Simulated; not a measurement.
# Pd_Be (+1) in a 81-atom cell of Be2C (Fm-3m)

Wanted: the geometry of Pd_Be at charge +1 in Be2C (Fm-3m), and the states that it brings. We take a cell of 81 host atoms with 1 Be taken out and 1 Pd put in.

Method: plane-wave PAW DFT, PBE; relaxation and single points of a defect supercell at fixed charge in a uniform background.

## 1. Starting point

The cell holds 81 atoms: 53 Be, 27 C and 1 Pd. Its edges and angles: a = 9.182 Å, b = 9.182 Å, c = 9.182 Å, α = 60.0°, β = 60.0°, γ = 60.0°. It derives from Be2C (space group Fm-3m). Nearest the centre at fractional (0.417, 0.417, 0.417): Pd41 at 0.00 Å, C45 at 1.87 Å, C51 at 1.87 Å, C69 at 1.87 Å, C42 at 1.87 Å, Be4 at 2.16 Å, Be13 at 2.16 Å, Be10 at 2.16 Å. The cell carries charge +1.

Screening for the image-charge correction: ε∞ = 6.98, ε0 = 14.93, computed on the host (DFPT, PBE).

The cell's shortest repeat is 9.2 Å.

Spin is on, and the cell's moment is fixed at 1 μB.

## 2. Relaxation, PBE

Each atom starts 0.05 Å or so off its site in a random direction: a symmetric start keeps its symmetry, and would miss off-centre moves and Jahn–Teller distortions. Forces are taken at the zone centre alone. The cell holds 1 electron fewer than the neutral one, with a uniform background that keeps it neutral on the whole. The electron count is odd, so at least one spin is unpaired; this run locks the moment at 1 μB.

File qp1_M1.relax/input.yaml:

```yaml
crystal:
  lattice:
    - [0.0, 6.49259117, 6.49259117]
    - [6.49259117, 0.0, 6.49259117]
    - [6.49259117, 6.49259117, 0.0]
  atoms:
    - { symbol: Be, position: [0.25, 0.25, 0.25] }
    - { symbol: Be, position: [0.08333333, 0.08333333, 0.08333333] }
    - { symbol: C, position: [0.0, 0.0, 0.0] }
    - { symbol: Be, position: [0.25, 0.25, 0.58333333] }
    - { symbol: Be, position: [0.08333333, 0.08333333, 0.41666667] }
    - { symbol: C, position: [0.0, 0.0, 0.33333333] }
    - { symbol: Be, position: [0.25, 0.25, 0.91666667] }
    - { symbol: Be, position: [0.08333333, 0.08333333, 0.75] }
    - { symbol: C, position: [0.0, 0.0, 0.66666667] }
    - { symbol: Be, position: [0.25, 0.58333333, 0.25] }
    - { symbol: Be, position: [0.08333333, 0.41666667, 0.08333333] }
    - { symbol: C, position: [0.0, 0.33333333, 0.0] }
    - { symbol: Be, position: [0.25, 0.58333333, 0.58333333] }
    - { symbol: Be, position: [0.08333333, 0.41666667, 0.41666667] }
    - { symbol: C, position: [0.0, 0.33333333, 0.33333333] }
    - { symbol: Be, position: [0.25, 0.58333333, 0.91666667] }
    - { symbol: Be, position: [0.08333333, 0.41666667, 0.75] }
    - { symbol: C, position: [0.0, 0.33333333, 0.66666667] }
    - { symbol: Be, position: [0.25, 0.91666667, 0.25] }
    - { symbol: Be, position: [0.08333333, 0.75, 0.08333333] }
    - { symbol: C, position: [0.0, 0.66666667, 0.0] }
    - { symbol: Be, position: [0.25, 0.91666667, 0.58333333] }
    - { symbol: Be, position: [0.08333333, 0.75, 0.41666667] }
    - { symbol: C, position: [0.0, 0.66666667, 0.33333333] }
    - { symbol: Be, position: [0.25, 0.91666667, 0.91666667] }
    - { symbol: Be, position: [0.08333333, 0.75, 0.75] }
    - { symbol: C, position: [0.0, 0.66666667, 0.66666667] }
    - { symbol: Be, position: [0.58333333, 0.25, 0.25] }
    - { symbol: Be, position: [0.41666667, 0.08333333, 0.08333333] }
    - { symbol: C, position: [0.33333333, 0.0, 0.0] }
    - { symbol: Be, position: [0.58333333, 0.25, 0.58333333] }
    - { symbol: Be, position: [0.41666667, 0.08333333, 0.41666667] }
    - { symbol: C, position: [0.33333333, 0.0, 0.33333333] }
    - { symbol: Be, position: [0.58333333, 0.25, 0.91666667] }
    - { symbol: Be, position: [0.41666667, 0.08333333, 0.75] }
    - { symbol: C, position: [0.33333333, 0.0, 0.66666667] }
    - { symbol: Be, position: [0.58333333, 0.58333333, 0.25] }
    - { symbol: Be, position: [0.41666667, 0.41666667, 0.08333333] }
    - { symbol: C, position: [0.33333333, 0.33333333, 0.0] }
    - { symbol: Be, position: [0.58333333, 0.58333333, 0.58333333] }
    - { symbol: Pd, position: [0.41666667, 0.41666667, 0.41666667] }
    - { symbol: C, position: [0.33333333, 0.33333333, 0.33333333] }
    - { symbol: Be, position: [0.58333333, 0.58333333, 0.91666667] }
    - { symbol: Be, position: [0.41666667, 0.41666667, 0.75] }
    - { symbol: C, position: [0.33333333, 0.33333333, 0.66666667] }
    - { symbol: Be, position: [0.58333333, 0.91666667, 0.25] }
    - { symbol: Be, position: [0.41666667, 0.75, 0.08333333] }
    - { symbol: C, position: [0.33333333, 0.66666667, 0.0] }
    - { symbol: Be, position: [0.58333333, 0.91666667, 0.58333333] }
    - { symbol: Be, position: [0.41666667, 0.75, 0.41666667] }
    - { symbol: C, position: [0.33333333, 0.66666667, 0.33333333] }
    - { symbol: Be, position: [0.58333333, 0.91666667, 0.91666667] }
    - { symbol: Be, position: [0.41666667, 0.75, 0.75] }
    - { symbol: C, position: [0.33333333, 0.66666667, 0.66666667] }
    - { symbol: Be, position: [0.91666667, 0.25, 0.25] }
    - { symbol: Be, position: [0.75, 0.08333333, 0.08333333] }
    - { symbol: C, position: [0.66666667, 0.0, 0.0] }
    - { symbol: Be, position: [0.91666667, 0.25, 0.58333333] }
    - { symbol: Be, position: [0.75, 0.08333333, 0.41666667] }
    - { symbol: C, position: [0.66666667, 0.0, 0.33333333] }
    - { symbol: Be, position: [0.91666667, 0.25, 0.91666667] }
    - { symbol: Be, position: [0.75, 0.08333333, 0.75] }
    - { symbol: C, position: [0.66666667, 0.0, 0.66666667] }
    - { symbol: Be, position: [0.91666667, 0.58333333, 0.25] }
    - { symbol: Be, position: [0.75, 0.41666667, 0.08333333] }
    - { symbol: C, position: [0.66666667, 0.33333333, 0.0] }
    - { symbol: Be, position: [0.91666667, 0.58333333, 0.58333333] }
    - { symbol: Be, position: [0.75, 0.41666667, 0.41666667] }
    - { symbol: C, position: [0.66666667, 0.33333333, 0.33333333] }
    - { symbol: Be, position: [0.91666667, 0.58333333, 0.91666667] }
    - { symbol: Be, position: [0.75, 0.41666667, 0.75] }
    - { symbol: C, position: [0.66666667, 0.33333333, 0.66666667] }
    - { symbol: Be, position: [0.91666667, 0.91666667, 0.25] }
    - { symbol: Be, position: [0.75, 0.75, 0.08333333] }
    - { symbol: C, position: [0.66666667, 0.66666667, 0.0] }
    - { symbol: Be, position: [0.91666667, 0.91666667, 0.58333333] }
    - { symbol: Be, position: [0.75, 0.75, 0.41666667] }
    - { symbol: C, position: [0.66666667, 0.66666667, 0.33333333] }
    - { symbol: Be, position: [0.91666667, 0.91666667, 0.91666667] }
    - { symbol: Be, position: [0.75, 0.75, 0.75] }
    - { symbol: C, position: [0.66666667, 0.66666667, 0.66666667] }
  host:
    repeats: [3, 3, 3]
    atoms:
      - { symbol: Be, position: [0.75, 0.75, 0.75] }
      - { symbol: Be, position: [0.25, 0.25, 0.25] }
      - { symbol: C, position: [0.0, 0.0, 0.0] }
total_charge: 1
basis:
  ecutwfc: 420
  xc_grid: 2
hamiltonian:
  xc: pbe
kpoints:
  mp_grid: { grid: [1, 1, 1] }
magnetization:
  spin_polarized: true
  initial_magnetization: 1
  spin_locking: { lock_magnetization: hard }
scf:
  occupations: { method: fixed }
  max_iter: 60
output:
  forces: true
  charged_corrections:
    epsilon: 6.98
    static_epsilon: 14.93
    defect_position: [0.416667, 0.416667, 0.416667]
relax:
  f_tol: 0.01
  max_steps: 80
  random_displacement: { amplitude: 0.05, seed: 8944 }
checkpoint:
  write: "../qp1_M1.relax.run"
  compress: false
  write_wavefunctions: true
  write_every: 100000
```

The run is started by

```sh
$ dft run input.yaml --threads 2 --pin off --max-ram 3768MiB --backend cpu --events-out ev --progress --plain --runs-dir out
```

Numbers of over 12 decimals in the logs are rounded to 6 here.

What it wrote:

```text
[... repeated set-up lines and file paths are left out, and long positions are rounded to six places ...]
Engine: dft, aarch64-unknown-linux-gnu
Pseudopotentials: kind: paw
Pseudopotential: Be, paw, valence charge 2, recommended cutoff 420 eV (normal), Be.paw
Pseudopotential: C, paw, valence charge 4, recommended cutoff 420 eV (normal), C.paw
Pseudopotential: Pd, paw, valence charge 18, recommended cutoff 420 eV (normal), Pd.paw
Functional definition: PBE
  parameter kappa = 0.804
  parameter beta = 0.066725
  exchange = pbe_x(kappa = kappa, mu = beta*pi^2/3)
  correlation = pbe_c(beta = beta)
Crystal: 81 atoms, lattice volume = 547.374 Å³
Basis set: ecut = 420 eV, 10777 PW (Γ), exchange–correlation on 128×128×128 points (8 copies of the dense FFT grid, shifted against one another)
Bands: 197, of which v1, the nominal top of the filled ones, is band 116 counted from 1 (115 counted from 0)
Symmetry: 1 space group operations
k-points: 1
Non-local potential: Be, projectors of the file, l = 0: 2, l = 1: 2, l = 2: 1
Non-local potential: C, projectors of the file, l = 0: 2, l = 1: 2, l = 2: 1
Non-local potential: Pd, projectors of the file, l = 0: 2, l = 1: 2, l = 2: 2, l = 3: 1
PAW form: soft (Blöchl's): semilocal exchange-correlation on the pseudo side does not see the compensation charge
PAW one-centre angular grid: Be, 110 points (default); XC on 64 Gauss nodes
PAW one-centre angular grid: C, 110 points (default); XC on 64 Gauss nodes
PAW one-centre angular grid: Pd, 590 points (default); XC on 64 Gauss nodes
Initial density: superposition of atomic densities (chi_scale 0.1, normalization cell, long waves kept (reshape's long-wave potential 0.37 eV rms))
Starting moments: Σ|m| = 1 μB on 81 of 81 sites
Initial wavefunctions: pseudopotential atomic-orbital guess
Functional: x = pbe(κ = 0.804, μ = 0.219515), c = pbe(β = 0.066725)
SCF iter   1: F=—  HF=-18701.983706 eV  |F-HF|=—  |Δ(HF+E_count)|=         —  Δρ=5.65e-2 (↑5.61e-2 ↓5.65e-2)  dr2=9.00e1  dr2_m=1.12e-1  M=1.000 μB ∫|m|=1.007 μB  β_m=0.30  ethr=3.10e-3  ⟨swp⟩=6.0  Hψ=1466  notcnv=0  defer=154
preconditioner: auto → Resta (q_TF=auto, 2.363 Å⁻¹)  ε∞=3.7  [insulator: Δε(μ)=0.077 eV  Ē_g=14.542 eV  n_scr=112 (ndim 8)  ℏωp=23.7 eV  f_vac=0.000  ε∞_Penn≈3.7]
spin=Collinear: Resta preconditioning applied to the charge; magnetization (m = ρ↑ − ρ↓) channel mixes plain (no charge-response kernel on spin).
SCF iter   2: F=—  HF=-18682.855427 eV  |F-HF|=—  |Δ(HF+E_count)|=    1.91e1  Δρ=3.09e-2 (↑3.09e-2 ↓2.98e-2)  dr2=2.71e1  dr2_m=2.08e-2  M=1.000 μB ∫|m|=1.014 μB  β_m=0.46  ethr=3.10e-3  ⟨swp⟩=2.0  Hψ=640  notcnv=0  defer=154
SCF iter   3: F=—  HF=-18675.742692 eV  |F-HF|=—  |Δ(HF+E_count)|=    7.11e0  Δρ=1.59e-2 (↑1.46e-2 ↓1.59e-2)  dr2=7.67e0  dr2_m=1.09e-2  M=1.000 μB ∫|m|=1.062 μB  β_m=0.42  ethr=3.10e-3  ⟨swp⟩=3.0  Hψ=512  notcnv=0  defer=156
SCF iter   4: F=—  HF=-18674.793598 eV  |F-HF|=—  |Δ(HF+E_count)|=   9.49e-1  Δρ=7.10e-3 (↑7.04e-3 ↓7.10e-3)  dr2=8.59e-1  dr2_m=1.16e-3  M=1.000 μB ∫|m|=1.082 μB  β_m=0.63  ethr=3.10e-3  ⟨swp⟩=2.0  Hψ=582  notcnv=0  defer=158
SCF iter   5: F=—  HF=-18674.766553 eV  |F-HF|=—  |Δ(HF+E_count)|=   2.70e-2  Δρ=4.62e-3 (↑4.62e-3 ↓4.57e-3)  dr2=4.00e-1  dr2_m=3.17e-3  M=1.000 μB ∫|m|=1.120 μB  β_m=0.50  ethr=3.72e-4  ⟨swp⟩=2.5  Hψ=365  notcnv=0  defer=159
SCF iter   6: F=—  HF=-18674.741553 eV  |F-HF|=—  |Δ(HF+E_count)|=   2.50e-2  Δρ=1.09e-3 (↑1.08e-3 ↓1.09e-3)  dr2=3.15e-2  dr2_m=9.46e-5  M=1.000 μB ∫|m|=1.126 μB  β_m=0.53  ethr=1.73e-4  ⟨swp⟩=2.0  Hψ=251  notcnv=0  defer=158
SCF iter   7: F=—  HF=-18674.741208 eV  |F-HF|=—  |Δ(HF+E_count)|=   3.45e-4  Δρ=4.76e-4 (↑4.76e-4 ↓3.95e-4)  dr2=3.13e-3  dr2_m=1.08e-4  M=1.000 μB ∫|m|=1.135 μB  β_m=0.68  ethr=1.37e-5  ⟨swp⟩=2.0  Hψ=345  notcnv=0  defer=159
SCF iter   8: F=—  HF=-18674.742231 eV  |F-HF|=—  |Δ(HF+E_count)|=   1.02e-3  Δρ=3.68e-4 (↑2.94e-4 ↓3.68e-4)  dr2=2.70e-4  dr2_m=4.71e-4  M=1.000 μB ∫|m|=1.166 μB  β_m=0.81  ethr=1.36e-6  ⟨swp⟩=2.0  Hψ=417  notcnv=0  defer=159
SCF iter   9: F=—  HF=-18674.743962 eV  |F-HF|=—  |Δ(HF+E_count)|=   1.73e-3  Δρ=7.07e-4 (↑5.00e-4 ↓7.07e-4)  dr2=4.92e-4  dr2_m=1.74e-3  M=1.000 μB ∫|m|=1.255 μB  β_m=0.81  ethr=1.17e-7  ⟨swp⟩=2.0  Hψ=625  notcnv=0  defer=149
SCF iter  10: F=—  HF=-18674.744529 eV  |F-HF|=—  |Δ(HF+E_count)|=   5.67e-4  Δρ=8.11e-4 (↑5.73e-4 ↓8.11e-4)  dr2=6.61e-4  dr2_m=2.27e-3  M=1.000 μB ∫|m|=1.290 μB  β_m=0.87  ethr=1.17e-7  ⟨swp⟩=2.0  Hψ=335  notcnv=0  defer=151
SCF iter  11: F=-18674.754108 eV  HF=-18674.757234 eV  |F-HF|=3.13e-3  |Δ(HF+E_count)|=   1.27e-2  Δρ=1.47e-3 (↑7.80e-4 ↓1.47e-3)  dr2=1.00e-2  dr2_m=3.49e-3  M=1.000 μB ∫|m|=1.719 μB  β_m=0.95  ethr=1.17e-7  ⟨swp⟩=4.0  Hψ=679  notcnv=0  defer=159  recentre
SCF iter  12: F=-18674.745681 eV  HF=-18674.744685 eV  |F-HF|=9.96e-4  |Δ(HF+E_count)|=   1.25e-2  Δρ=7.12e-4 (↑5.83e-4 ↓7.12e-4)  dr2=1.05e-3  dr2_m=1.95e-3  M=1.000 μB ∫|m|=1.283 μB  β_m=0.98  ethr=1.17e-7  ⟨swp⟩=4.0  Hψ=679  notcnv=0  defer=155
SCF iter  13: F=-18674.746464 eV  HF=-18674.744813 eV  |F-HF|=1.65e-3  |Δ(HF+E_count)|=   1.28e-4  Δρ=6.70e-4 (↑6.10e-4 ↓6.70e-4)  dr2=3.26e-4  dr2_m=1.97e-3  M=1.000 μB ∫|m|=1.290 μB  β_m=0.78  ethr=1.17e-7  ⟨swp⟩=2.0  Hψ=478  notcnv=0  defer=155
[...]
relax step  10: F+E_penalty+E_count = -18679.06735819 eV  Δ(F+E_penalty+E_count) = +2.233e-3 eV  max|allowed force component| = 8.769e-2 eV/Å  Δτ_max = 0.0203 Å  (11 SCF iters, dr2 threshold 5.10e-7 eV, rejected (line search))
relax step  11: F+E_penalty+E_count = -18679.07131146 eV  Δ(F+E_penalty+E_count) = -1.720e-3 eV  max|allowed force component| = 2.420e-2 eV/Å  Δτ_max = 0.0061 Å  (12 SCF iters, accepted)
relax step  12: F+E_penalty+E_count = -18679.07031811 eV  Δ(F+E_penalty+E_count) = +9.933e-4 eV  max|allowed force component| = 6.105e-2 eV/Å  Δτ_max = 0.0120 Å  (11 SCF iters, dr2 threshold 2.02e-7 eV, rejected (line search))
relax step  13: F+E_penalty+E_count = -18679.07187384 eV  Δ(F+E_penalty+E_count) = -5.624e-4 eV  max|allowed force component| = 2.889e-2 eV/Å  Δτ_max = 0.0060 Å  (11 SCF iters, accepted)
relax step  14: F+E_penalty+E_count = -18679.07197900 eV  Δ(F+E_penalty+E_count) = -1.052e-4 eV  max|allowed force component| = 1.489e-2 eV/Å  Δτ_max = 0.0024 Å  (9 SCF iters, dr2 threshold 2.88e-7 eV, accepted)
[...]
relax step  15: F+E_penalty+E_count = -18679.07205402 eV  Δ(F+E_penalty+E_count) = -7.502e-5 eV  max|allowed force component| = 6.030e-3 eV/Å  Δτ_max = 0.0012 Å  (9 SCF iters, accepted)
NSCF: frozen V_eff on 1 k-points
the band table was solved once a step of the walk had ended and its energy, with any forces and stress, was formed, with the checks that follow a solve (2237 applications of the Hamiltonian). They found nothing against the state; [...]
SCF converged after 9 iterations
Stability checked in part: among states of this total moment the steps that led to this state did not find it unstable. No probe was made; neither looks for a lower state of another moment (fixed_total_moment; see scf.lower_state_search)
Magnetization: 1.0000 μB (116.0000 up, 115.0000 down)
Absolute magnetization: 1.2951 μB (∫|ρ↑−ρ↓|, with the PAW one-centre terms)
Spin contamination: 0.0533 ħ² per cell (⟨S²⟩ above its minimum at these occupations)
Per-site moments (μB) at R_I (Å): [(0.00667001, 0.705107), (-0.000421503, 0.768629), (0.010473, 0.767028), [... 78 left out ...]
Free energy (F): -18679.072054 eV
Harris-Foulkes:  -18679.072054 eV  (|F-HF|=7.42e-10)
Internal energy: -18679.072054 eV  (E = F + TS)
E sigma→0 (E₀):  -18679.072054 eV
Fermi energy:    10.348169 (↑ 10.342532, ↓ 10.348169) eV
--- Per-component energies (eV) ---
  E_band       = 440.197994
  E_kinetic    = 4175.667099
  E_local      = -6134.989612  (includes V_loc(G=0)·N_el)
  E_nonlocal   = 1158.401018
  E_hartree    = 2402.787436
  E_xc         = -2555.680916
  E_vxc        = -2978.292592  (∫ρ·V_xc dr)
  E_paw        = -9588.357896  (= ΣΔE_a)
  E_vpaw       = -586.162534  (= ΣTr[D̂ρ^β])
  E_aug_tail   = 0.000420  (compensation charges beyond the density's cutoff)
  E_ewald      = -8136.899604
  E_smearing   = -0.000000  (= −TS)
  E_closure    = 0.000000  (closes the sum)
  E_deformation_potential = 20.023786  (in the stress; not in F)
  Σ components = -18679.072054   (vs F -18679.072054, Δ=0.00e0)
--- Forces (eV/Å), atoms counted from 1 ---
  atom   1  Be    -0.00012144    -0.00073164     0.00036917
  atom   2  Be    -0.00286584    -0.00031355    -0.00063274
  [... 1 atom left out ...]
  atom   4  Be     0.00119360    -0.00197706     0.00425413
  [... 8 atoms left out ...]
  atom  13  Be    -0.00602965    -0.00041429    -0.00204259
  [... 14 atoms left out ...]
  atom  28  Be     0.00266612     0.00257546     0.00076211
  [... 2 atoms left out ...]
  atom  31  Be     0.00097156    -0.00109745    -0.00138103
  [... 5 atoms left out ...]
  atom  37  Be     0.00136222     0.00015836    -0.00334039
  [... 3 atoms left out ...]
  atom  41  Pd     0.00169258     0.00011675    -0.00477207
  atom  42  C     -0.00005432    -0.00251808    -0.00051700
  [... 2 atoms left out ...]
  atom  45  C      0.00314371     0.00196125     0.00001522
  [... 5 atoms left out ...]
  atom  51  C      0.00177416    -0.00138780     0.00289669
  [... 17 atoms left out ...]
  atom  69  C     -0.00311933     0.00163312     0.00548001
  [... 12 atoms left out ...]
  max |Σ_I F_I| component: 1.05e-5 eV/Å
--- Charged-cell corrections in eV (Makov–Payne, q = +1.000 e, ε = 14.930) ---
  F (periodic)     = -18679.072054  (uncorrected; the corrections below are reported, never added to it)
  E_corr1          = +0.170271  (monopole, q²α_M/2εL)
  F Makov-Payne    = -18678.901783  (F + E_corr1; no measured alignment; for a localised charge, not one spread in a band: unchecked)
  no potential alignment in this run, which stands beside a crystal: run the host's input off dft write-host-input, and read the two finished runs by dft place-levels (neither reads a slab, a wire or a sheet, whose cell leaves a vacuum)
--- Band table (eV) ---
  k-point 0 ↑: bands = ["-75.3925", "-41.2892", "-41.2289", "-41.0660", [... 189 left out ...] "20.4137", "20.4286", "20.4639", "20.4754"]
  k-point 0 ↓: bands = ["-75.3167", "-41.2324", "-41.1114", "-41.0114", [... 189 left out ...] "20.4371", "20.4403", "20.4826", "20.4831"]
--- Relaxed structure (15 steps of the walk, 10 accepted, 0 SCFs on fresh bases) ---
  F+E_penalty+E_count = -18679.07205402 eV   max|allowed force component| = 6.030e-3 eV/Å
  atoms:
    - { symbol: Be, position: [0.251044, 0.243930, 0.247968] }
    - { symbol: Be, position: [0.083777, 0.081333, 0.082810] }
    [... 1 atom left out ...]
    - { symbol: Be, position: [0.243252, 0.244041, 0.589757] }
    [... 8 atoms left out ...]
    - { symbol: Be, position: [0.245266, 0.585653, 0.590211] }
    [... 14 atoms left out ...]
    - { symbol: Be, position: [0.592669, 0.243040, 0.242693] }
    [... 2 atoms left out ...]
    - { symbol: Be, position: [0.592835, 0.243054, 0.588149] }
    [... 5 atoms left out ...]
    - { symbol: Be, position: [0.593090, 0.584733, 0.244466] }
    [... 3 atoms left out ...]
    - { symbol: Pd, position: [0.420680, 0.410732, 0.417639] }
    - { symbol: C, position: [0.320172, 0.327221, 0.323387] }
    [... 2 atoms left out ...]
    - { symbol: C, position: [0.320129, 0.327250, 0.695930] }
    [... 5 atoms left out ...]
    - { symbol: C, position: [0.322820, 0.692704, 0.325624] }
    [... 17 atoms left out ...]
    - { symbol: C, position: [0.697574, 0.325686, 0.321792] }
    [... 12 atoms left out ...]
```

It took 7.2 min on 2 threads of Arm Neoverse N1, shared host; peak memory 1 GiB; 14 min of CPU time.

Step by step:

```tsv
step	energy less that of the first step (eV)	largest force component (eV/Å)
1	0.0000	4.9367
2	-3.2114	2.2276
3	-4.2824	0.1469
4	-4.2782	0.1893
5	-4.3028	0.0694
6	-4.0837	0.5288
7	-4.3078	0.0380
8	-4.2576	0.3558
9	-4.3098	0.0412
10	-4.3076	0.0877
11	-4.3116	0.0242
12	-4.3106	0.0611
13	-4.3121	0.0289
14	-4.3122	0.0149
15	-4.3123	0.0060
```

Relaxation steps 4, 6, 8, 10, 12 were tried and not accepted.

The atoms that moved most (Å, from the sites as typed, ahead of the random displacement):

```tsv
atom	dx	dy	dz	length
C69	-0.125	0.126	0.152	0.234
C42	-0.105	-0.150	-0.124	0.221
C45	0.150	0.104	-0.124	0.221
C51	0.118	-0.118	0.102	0.196
Be55	-0.063	0.063	0.037	0.097
Be31	-0.014	0.093	0.017	0.096
Be28	-0.093	0.013	0.016	0.095
Be37	-0.027	0.027	0.073	0.083
```

The largest force component ends at 0.0060 eV/Å, within the tolerance of 0.01 eV/Å. The energy fell by 4.31 eV, counted from the randomly displaced start.

Neighbours of Pd41 at the end:

```tsv
atom	distance (Å)
C69	2.077
C42	2.088
C45	2.088
C51	2.114
Be28	2.225
Be31	2.225
Be4	2.235
Be37	2.249
Be10	2.256
Be13	2.256
```

(Continued in part 2 of 2.)

[Logs are printed without paths, hosts, clocks, repeated set-up lines and the standing remarks that a program may print on its own settings, such as how far it seeks lower states.]

[Hosts, paths, dates, database ids (printed as entryN), source tags and the programs' standing remarks are cut or masked in the printed files.]

[A defect's name tells the site on which it was built; relaxed atoms can leave that site.]

[For some hosts the program warned that the k-mesh of the response run may be too coarse for force constants and the static dielectric constant; such warnings are not shown here.]
